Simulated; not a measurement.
# AgP2 (P2_1/c): Bi_P, q = 0, part 2 of 2

Aim: the structure, spin and electronic states of Bi_P in AgP2 (P2_1/c) with charge 0. The model is a cell of 48 host atoms with 1 P taken out and 1 Bi put in.

Plane-wave PAW DFT, PBEsol; relaxation and single points of a defect supercell.

So far: Set-up; Relaxing the atoms, PBEsol.

## (3) Single point

Level of this step: plane-wave PAW DFT, PBEsol; single point of a neutral defect supercell on the structure relaxed with PBEsol.

This run also reports how far each state near the gap is spread.

File q0.point/input.yaml:

```yaml
crystal:
  checkpoint: "../q0.relax.run"
  host: checkpoint
basis:
  ecutwfc: 420
  xc_grid: 2
hamiltonian:
  xc: pbesol
kpoints:
  mp_grid: { grid: [1, 1, 1] }
scf:
  occupations: { method: fixed }
  max_iter: 100
output:
  forces: true
  eigenvalues: true
  charged_corrections:
    epsilon: [[14.66, 0.0, -0.04], [0.0, 16.75, 0.0], [-0.04, 0.0, 15.66]]
    static_epsilon: [15.1, 17.79, 16.13]
    defect_position: [0.254873, 0.502088, 0.341216]
  eigenstates: { localisation: true }
  populations: true
  band_densities: [{ bands: [v1, v1] }, { bands: [c1, c1] }]
  write_density: true
  write_potential: true
  volumetric_format: npy
checkpoint:
  read: "../q0.relax.run"
  write: "../q0.point.run"
  compress: false
  write_wavefunctions: false
  write_every: 100000
```

The run is started by

```
> dft run input.yaml --threads 4 --pin off --max-ram 6594MiB --backend cpu --events-out ev --progress --plain --runs-dir out
```

Numbers of over 12 decimals in the logs are rounded to 6 here.

What it wrote:

```text
[...]
crystal.checkpoint: the structure is that of <dir>, a `relax` run, at its step 9: its result, under pbesol at a charge of 0 e; 48 atoms read, 0 with a starting moment; crystal.structure_sha256 for this input is
[...]
Crystal: 48 atoms, lattice volume = 876.677 Å³
Basis set: ecut = 420 eV, 17181 PW (Γ), exchange–correlation on 180×128×180 points (8 copies of the dense FFT grid, shifted against one another)
Bands: 285, of which v1, the nominal top of the filled ones, is band 237 counted from 1 (236 counted from 0)
Symmetry: 1 space group operations
[...]
k-points: 1
[...]
Stability of the state it starts from, as read at its close in the unpolarized treatment: not read negative (Ritz values of 1 − χ₀K, real part plus size of imaginary part, from 1.1 to 1.2, by its mixing steps under no symmetry)
[...]
SCF iter   1: F=—  HF=-155540.569852 eV  |F-HF|=—  |Δ(HF+E_count)|=         —  Δρ=1.32e-6  dr2=1.90e-8  ethr=1.27e-11  ⟨swp⟩=3.0  Hψ=711  notcnv=0
[...]
SCF iter   2: F=-155540.569852 eV  HF=-155540.569852 eV  |F-HF|=5.82e-11  |Δ(HF+E_count)|=   2.21e-9  Δρ=4.99e-7  dr2=3.55e-9  ethr=4.02e-12  ⟨swp⟩=9.0  Hψ=1760  notcnv=0
SCF 1 converged in 2 iterations: F = -155540.569852 eV  dr2 = 3.55e-9
[...]
SCF converged after 2 iterations
Free energy (F): -155540.569852 eV
[...]
Internal energy: -155540.569852 eV  (E = F + TS)
E sigma→0 (E₀):  -155540.569852 eV
Fermi energy:    10.606522 eV
[...]
--- Forces (eV/Å), atoms counted from 1 ---
  atom   1  Ag     0.00015011    -0.00139195     0.00016276
  atom   2  Ag     0.00084737     0.00482359    -0.00153062
  [... 2 atoms left out ...]
  atom   5  Ag     0.00212401    -0.00029272    -0.00287224
  [... 10 atoms left out ...]
  atom  16  Ag    -0.00300637     0.00733440    -0.00543067
  [... 4 atoms left out ...]
  atom  21  P     -0.00745303     0.00626307    -0.00225265
  [... 5 atoms left out ...]
  atom  27  P     -0.00672239     0.00528230    -0.00298271
  [... 2 atoms left out ...]
  atom  30  Bi     0.00468939    -0.00396001     0.00255407
  [... 3 atoms left out ...]
  atom  34  P      0.00282491     0.00337225    -0.00354526
  [... 2 atoms left out ...]
  atom  37  P     -0.00012572     0.01031506    -0.00180534
  [... 3 atoms left out ...]
  atom  41  P      0.00042813    -0.00129403    -0.00377037
  [... 4 atoms left out ...]
  atom  46  P     -0.00433985    -0.00171666     0.00176754
  [... 2 atoms left out ...]
  max |Σ_I F_I| component: 2.40e-6 eV/Å
--- Band table (eV) ---
[...]
--- Löwdin populations: 48 sites ---
  site symbol       q [e]
     0     Ag     18.4566
     1     Ag     18.4477
  [... 2 atoms left out ...]
     4     Ag     18.4494
  [... 10 atoms left out ...]
    15     Ag     18.5008
  [... 4 atoms left out ...]
    20      P      5.0598
  [... 5 atoms left out ...]
    26      P      4.9243
  [... 2 atoms left out ...]
    29     Bi     14.6973
  [... 3 atoms left out ...]
    33      P      5.3970
  [... 2 atoms left out ...]
    36      P      5.4210
  [... 3 atoms left out ...]
    40      P      5.2877
  [... 4 atoms left out ...]
    45      P      5.2895
  [... 2 atoms left out ...]
  spilling = 0.010401 (of n_electrons = 474.000000)
--- Band densities, each state counted as filled ---
  window                                       electrons  max residual (eV)  cut levels
  bands: [v1, v1]                               2.000000             1.3e-9           0
  bands: [c1, c1]                               2.000000             2.3e-5           0
```

Wall time 2.7 s (4 threads of AMD EPYC 9R45, shared host); peak memory 1.2 GiB; 9.1 s of CPU time.

States next to the filling edge at the first k-point, on the run's own zero (eigenstates.tsv). The participation number counts the atoms that a state is spread over, of 48; bands count from 0.

```tsv
spin	band	energy (eV)	occupation	participation	largest share on	share
both	231	9.955	2.00	35.1	P35	0.07
both	232	10.011	2.00	30.6	P39	0.08
both	233	10.098	2.00	36.4	P47	0.06
both	234	10.370	2.00	41.1	P18	0.05
both	235	10.499	2.00	39.5	P48	0.05
both	236	10.607	2.00	43.4	P21	0.05
both	237	11.695	0.00	45.4	P20	0.03
both	238	11.859	0.00	38.1	P42	0.06
both	239	11.900	0.00	41.4	P26	0.05
both	240	11.918	0.00	40.5	P24	0.04
both	241	11.976	0.00	41.8	P21	0.04
```

Under PBEsol at the zone centre alone, the highest filled state is spread over 43 of 48 atoms, and the lowest empty one, 1.09 eV above it, is spread over 45 of 48 atoms.

Löwdin populations of the atoms near the centre, and their excess over far atoms of the same element, which can also hold differences between inequivalent host sites (the log counts sites from 0):

```tsv
atom	distance from the centre (Å)	electrons	excess
Bi30	0.35	14.697	-
P37	2.40	5.421	0.306
P21	2.44	5.060	-0.055
P34	2.50	5.397	0.282
Ag16	3.17	18.501	0.047
P46	3.44	5.289	0.175
Ag1	3.48	18.457	0.003
P27	3.49	4.924	-0.190
```

Smooth density of the highest filled band in the ac plane at fractional y = 0.505, through the centre, with atoms of Ag and P and Bi within 0.45 Å of it.

Ten steps, logarithmic in the rise over the least value, from '0' (0.00 × 1e-2 Å⁻³) to '9' (2.71 × 1e-2 Å⁻³), each cell a mean:
```
334455421344265334358952320134544332
222221013442134455467532113566653222
100001234420245556542220246765431111
112222333201344444201113566311000000
233221211012333321111134543443100122
232000000111100002211232225553123343
211222221000111123221000356643444322
134444320123322333320002455446531221
555554301344322222100001223665302212
556542024443210000000002466652134566
344331144431000000001234565311356985
337874454211332111122344431023379973
269966541245542111233443201332476433
589665313665310002344442013431123444
664542145565110013566520234430134455
234312334763431035765202344310233333
443123223466641256642223332001221112
323432146888622343443221100000000234
455311579996322256642000000000122332
543114689865533676311122210022333235
320024565787425653333333201233321244
210013689985256577323431013333101222
212357999742566897223331023321011222
233567875224568874226884232100223222
```
Columns run along a (12.7 Å), rows up along c (12.7 Å). Atoms in or near the plane, at fractional coordinates: Ag at (0.08, 0.46), Ag at (0.58, 0.96), Ag at (0.43, 0.04), Ag at (0.92, 0.53), P at (0.24, 0.14), P at (0.74, 0.65), Bi at (0.29, 0.39), P at (0.76, 0.85), P at (0.01, 0.24), P at (0.54, 0.75), P at (0.46, 0.25), P at (0.96, 0.75).

Smooth density of the lowest empty band in the ac plane at fractional y = 0.505, through the centre, with atoms of Ag and P and Bi within 0.45 Å of it.

Ten steps, logarithmic in the rise over the least value, from '0' (0.00 × 1e-2 Å⁻³) to '9' (2.14 × 1e-2 Å⁻³), each cell a mean:
```
001357777653468741158874245788863100
113466766543455311578852246899732221
013456665433220001256432158986454310
312455554310011111125776256446653123
322344432100222210468886221356532566
531233321002233212556873121244326875
411222110013344333335521331243158876
000110000234455554212124553244257753
010001223345566654212346654775123232
532345544456676653223444478875324665
434687424567776532112213688765436776
225887435778765200000146777654478861
389986357888641122223456666542457610
689843468875424443344566665421132001
588411577655355543344455554310001111
346652465555664321222223443100122222
799972223555432343454113331001222115
999851002221126777874023320002220268
687511234321368899741122210012210466
453135676422257875211222100122221332
112357875676223345210000001233444432
223566569986434787520123211345566543
223434799976447987413564202456666542
011136888765489971026887424567775420
```
Columns run along a (12.7 Å), rows up along c (12.7 Å). Atoms in or near the plane, at fractional coordinates: Ag at (0.08, 0.46), Ag at (0.58, 0.96), Ag at (0.43, 0.04), Ag at (0.92, 0.53), P at (0.24, 0.14), P at (0.74, 0.65), Bi at (0.29, 0.39), P at (0.76, 0.85), P at (0.01, 0.24), P at (0.54, 0.75), P at (0.46, 0.25), P at (0.96, 0.75).

Valence density in the ac plane at fractional y = 0.505, through the centre, with atoms of Ag and P and Bi within 0.45 Å of it. It is the smooth field of the valence electrons, not physical close to the nuclei.

Values in e/Å³, 13 rows by 16 columns, each cell a mean:
```
 0  0  0  0  0  1  2  0  4 13  2  0  0  0  0  0
 0  0  0  0  0  0  0  0  2  1  0  0  0  1  0  0
 1  0  0  0  0  0  0  0  1  1  1  1  1  0  0  0
 0  0  0  0  0  0  0  0  0  0  0  1  1  1  1  0
 0  0  0  0  0  0  0  0  0  0  0  0  0  0  0  1
 1  1  1  0  0  0  0  0  0  0  0  0  0  0  7  8
 2 11  4  0  0  0  0  0  0  0  0  0  0  3  9  2
 4  5  0  0  3  2  0  0  0  0  0  0  0  1  0  0
 1  0  0  3  4  1  0  0  1  0  0  0  0  0  0  0
 0  1  0  1  1  0  1  0  0  0  0  0  0  0  0  0
 0  0  0  1  1  1  1  1  0  0  0  0  0  0  0  1
 0  0  0  0  0  0  1  5  1  0  0  0  0  0  0  0
 0  0  0  0  0  1 12  8  1  4  4  0  0  0  0  0
```
Columns run along a (12.7 Å), rows up along c (12.7 Å). Atoms in or near the plane, at fractional coordinates: Ag at (0.08, 0.46), Ag at (0.58, 0.96), Ag at (0.43, 0.04), Ag at (0.92, 0.53), P at (0.24, 0.14), P at (0.74, 0.65), Bi at (0.29, 0.39), P at (0.76, 0.85), P at (0.01, 0.24), P at (0.54, 0.75), P at (0.46, 0.25), P at (0.96, 0.75).

## (4) What came out

```
charge                                                                 : 0
total moment                                                           : none, the run has no spin polarisation
energy gained in the first finished relaxation of this state as set up : 4.90 eV, from the randomly displaced start
largest displacement from the ideal sites                              : 0.72 Å
neighbours of Bi30                                                     : P 2.58, P 2.58, P 2.63, Ag 2.85, P 3.40, Ag 3.47, Ag 3.52 Å
move of Bi30 off its site                                              : 0.35 Å
highest filled state at the first k-point                              : spread over 43 of 48 atoms
lowest empty state at the first k-point                                : 1.09 eV above it, spread over 45 of 48 atoms
```

At charge 0 the cell relaxes by 4.90 eV from its start (a figure that depends in part on that start) in its first finished relaxation; after the last one (PBEsol) atoms stand up to 0.72 Å from the ideal sites; at the first k-point the highest filled state is spread over 43 of 48 atoms and the lowest empty one lies 1.09 eV above it. The energy fell by 4.904 eV from the randomly displaced start; against the sites as typed, Ag16 ends farthest off, by 0.72 Å, once the mean shift is taken out. Keep in mind: sampling at the zone centre alone can move energies of charged and open-shell states by tenths of an eV or more in cells of this size; PBEsol makes the gap too small and tends to spread out bound carriers; spin–orbit coupling, which can matter with heavy atoms, is left out.

[Logs are printed without paths, hosts, clocks, repeated set-up lines and the standing remarks that a program may print on its own settings, such as how far it seeks lower states.]

[Hosts, paths, dates, database ids (printed as entryN), source tags and the programs' standing remarks are cut or masked in the printed files.]

[A defect's name tells the site on which it was built; relaxed atoms can leave that site.]

[For some hosts the program warned that the k-mesh of the response run may be too coarse for force constants and the static dielectric constant; such warnings are not shown here.]
